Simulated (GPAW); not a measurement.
Mg2Ge (Fm-3m), treated twice.

The database entry behind the starting cell differs from later determinations by our own check (0.1 to 0.3 % short, probably kX units), so it need not match the best structure at ambient conditions.

```xyz
3
Lattice="0.0000 3.1890 3.1890 3.1890 0.0000 3.1890 3.1890 3.1890 0.0000" Properties=species:S:1:pos:R:3 pbc="T T T"
Mg    1.5945    1.5945    1.5945
Mg    4.7835    4.7835    4.7835
Ge    0.0000    0.0000    0.0000
```

The cell and positions come from the Crystallography Open Database and are kept as given unless a step says otherwise.

The first (GPAW, G0W0 on LDA, PAW, 4×4×4 mesh, 138 bands, screening to 96 eV, Godby-Needs plasmon pole) moved the gap on the mesh from 0.11 eV to 0.36 eV.

Question: What gap does the second give (GPAW, one-shot PBE0 on LDA, PAW, 4×4×4 mesh, static)?

1.13 eV, that is +0.76 eV from the first. A hybrid holds a fixed share of exchange, and no screening is computed.

The 4×4×4 mesh is coarse for this cell, which bears on the long-range parts of exchange and screening.

Wall times in the study that this comes from, which may hold more runs than are used here (GPAW, Mg2Ge, 3 atoms, cutoff 450 eV), all on 4 MPI ranks of Arm Neoverse V1, shared host:

| run | level | k-mesh | bands | screening cutoff | frequencies | wall time |
| --- | --- | --- | --- | --- | --- | --- |
| SCF | LDA | 6×6×6 | – | – | – | 4.8 s |
| states at fixed density | LDA | 4×4×4 | 308 | – | – | 10 s |
| G0W0 | LDA | 4×4×4 | 138 | 96 eV | plasmon pole | 37 s |
| hybrid levels | PBE0 on LDA | 4×4×4 | – | – | – | 3.4 s |

Each time is that of one step. Some steps read the files of earlier runs, which need not all be listed here.

[Paths, hosts, dates, memory and timing lines, banners, echoed tables and standing remarks are left out of the program output.]

[Logs are printed without paths, hosts, clocks, repeated set-up lines and the standing remarks that a program may print on its own settings, such as how far it seeks lower states.]

[Runs of the session that timed out or met a known fault of the program may be left out.]

[Hosts, paths, dates, database ids (printed as entryN), source tags and the programs' standing remarks are cut or masked in the printed files.]
